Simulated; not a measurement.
# Inequivalent k-points of a 6×6×4 mesh on orthorhombic Ta₂O₅ (Pmmm)

I have a density-functional run on the seven-atom Pmmm cell of Ta₂O₅, with a Γ-centred 6×6×4 mesh of k-points. The cost of a ground-state run is close to proportional to the number of k-points that symmetry leaves inequivalent. I want that number by hand, both to judge the cost and to see whether the program has found the symmetry it should. The starting structure of the run came from the Crystallography Open Database.

| quantity | symbol | value | unit | origin |
| --- | --- | --- | --- | --- |
| divisions along reciprocal vector 1 | n_1 | 6 | – | setting of the run |
| divisions along reciprocal vector 2 | n_2 | 6 | – | setting of the run |
| divisions along reciprocal vector 3 | n_3 | 4 | – | setting of the run |
| order of the point group | ∣P∣ | 8 | – | from the space group |
| order of the group acting on k (point group with k → −k added) | ∣G∣ | 8 | – | from the space group |
| mesh points with k ≡ −k | F(I) | 8 | – | 2 for each even division and 1 for each odd one, multiplied |

## Which points are equivalent

A point operation R of the crystal carries a Bloch state at k into one at Rk with the same energy. In a non-magnetic crystal time reversal does the same for k and −k:

E_n(Rk) = E_n(k),  E_n(−k) = E_n(k)

The group G that acts on k is therefore the point group with inversion added. Pmmm already has an inversion centre, so time reversal adds nothing and |G| = |P| = 8. Two k-points that differ by a reciprocal-lattice vector count as the same point, which I write as ≡.

## Rough division

The full mesh has

N = n₁n₂n₃ = 6 × 6 × 4 = 144 points.

A k-point in general position has |G| distinct images. If I treat every point as general, I get

N/|G| = 144/8 = 18.0

This is a lower bound, because points on axes, mirror planes and zone faces have fewer images and so form smaller sets.

## Exact count

To correct for the special points I count all pairs (R, k) with Rk ≡ k. A point whose set of images has m members is left in place by |G|/m operations, so each complete set contributes |G| pairs, whatever its size. Dividing the number of pairs by |G| gives the number of sets, which is Burnside's lemma:

N_irr = (1/|G|) Σ_R F(R)

Here F(R) is the number of mesh points that R leaves in place.

In this cell the axes are perpendicular, and each operation only keeps or reverses the sign of each component of k. I measure the components in units of the reciprocal vectors. A component that is kept may take all its n_i values. A reversed one must be 0 or ½, and both lie on the mesh because every n_i is even. The fixed points follow:

- identity: 6 × 6 × 4 = 144
- mirror reversing component 3: 6 × 6 × 2 = 72
- mirror reversing component 1 or 2: 2 × 6 × 4 = 48 each
- twofold rotation keeping component 1 or 2: 6 × 2 × 2 = 24 each
- twofold rotation keeping component 3: 2 × 2 × 4 = 16
- inversion: 2 × 2 × 2 = 8

operations of G on this mesh, gathered by kind and by the number of mesh points that each leaves in place (from the rotation matrices in the basis of the cell: F counts the solutions of (Rᵀ − 1)k = integer vector on the mesh):

| kind of operation | number of operations | fixed points F of each | product |
| --- | --- | --- | --- |
| identity | 1 | 144 | 144 |
| mirror | 1 | 72 | 72 |
| mirror | 2 | 48 | 96 |
| twofold rotation | 2 | 24 | 48 |
| twofold rotation | 1 | 16 | 16 |
| inversion | 1 | 8 | 8 |

The last column adds up to

Σ_R F(R) = 144 + 72 + 96 + 48 + 16 + 8 = 384

and the count is

N_irr = 384/8 = 48

The three mirrors together contribute more than the identity does. On a mesh this coarse the special points are no small correction.

A direct look confirms the count. Sign changes fold components 1 and 2 onto 0, 1/6, 1/3 and ½, and component 3 onto 0, ¼ and ½. The representatives fill a block of four by four by three points.

## What the symmetry saves

The saving against the full mesh is

N/N_irr = 144/48 = 3.00

and the share of the ideal factor |G| that I actually get is

η = 3.00/8 = 0.38

The folding shows how this depends on the mesh. An even division n_i leaves n_i/2 + 1 values, where the rough estimate assumes n_i/2. Each direction thus adds a factor 1 + 2/n_i, and for equal divisions n the total excess is about 6/n once n is large. The rough division would come within a tenth of the exact count only at some 60 divisions per direction.

If a distortion removed every point operation, time reversal alone would still pair k with −k. The same lemma, with a group of two members, gives

N_TR = (N + F(I))/2 = (144 + 8)/2 = 76

## Against the program

| quantity | model | reference value | unit | model less reference |
| --- | --- | --- | --- | --- |
| irreducible k-points, against the number that the program reduced the mesh to | 48 | 48 (a) | – | 0 |
| rough estimate, against the same number | 18.0 | 48 (a) | – | −30.0 (−62 %) |

(a) Full calculation: unnamed code, DFT, LDA, plane waves, PAW; PAW set soft_1.

The reference is the number of points to which the program reduced its mesh. It is a count, so the functional and the PAW set have no bearing on it. The exact count agrees, as it must if the program uses the full group. The rough estimate is low by 30 points, or 62 %, entirely because it ignores the special points.

The agreement does not show that the program recognised the inversion centre. A crystal with only the three twofold axes, or with two mirrors and one axis, would have the same G once time reversal is added. Such a crystal has only four point operations, however, and the run reports eight symmetry operations, the full order of Pmmm.

The count does tell the Γ-centred mesh from one shifted by half a step, because each shifted direction would fold onto n_i/2 values instead of n_i/2 + 1. Shifted in this way along all three directions, the mesh would have no component equivalent to its own negative. Only the identity would then leave points in place, and the rough 18 would be exact.

So the answer to my question is 18 by rough division and 48 exactly, and the run should be budgeted on the second.

## Where the count holds

The count holds for any static, non-magnetic crystal with a primitive orthorhombic lattice, this Laue group and this mesh, whatever the strength of the spin–orbit coupling. In the primitive cell of a centred lattice the operations mix the components of k, and the fixed points must be counted afresh.

- **Temperature:** Uniform expansion along the axes changes nothing. A snapshot of thermal motion has no point symmetry in general, and time reversal alone then governs the count for its cell.
- **Strain and fields:** A stretch along an axis keeps the group, and an electric field along an axis keeps G through time reversal. A shear or an oblique field lowers G, and the count rises towards N_TR.
- **Doping:** A uniform change of the electron number leaves the count alone. An explicit dopant needs a larger cell, with its own group and a coarser mesh.
- **Magnetism:** Magnetic order with spin–orbit coupling can remove the pairing of k with −k if inversion is lost as well. In the worst case all N points remain.
- **Size and structure:** A thin film loses the mesh direction across it, and an amorphous film has no k-points of its own. Ta₂O₅ has also been described with several other crystal structures, and each needs its own count.

The run (SCF and bands, LDA, Ta2O5, 7 atoms, k-mesh 6×6×4, cutoff 420 eV) took 5.4 s on 1 × NVIDIA H100 80GB HBM3 (shared by up to 6 runs) with 3 threads of AMD EPYC 7R13 (Zen 3), shared host.
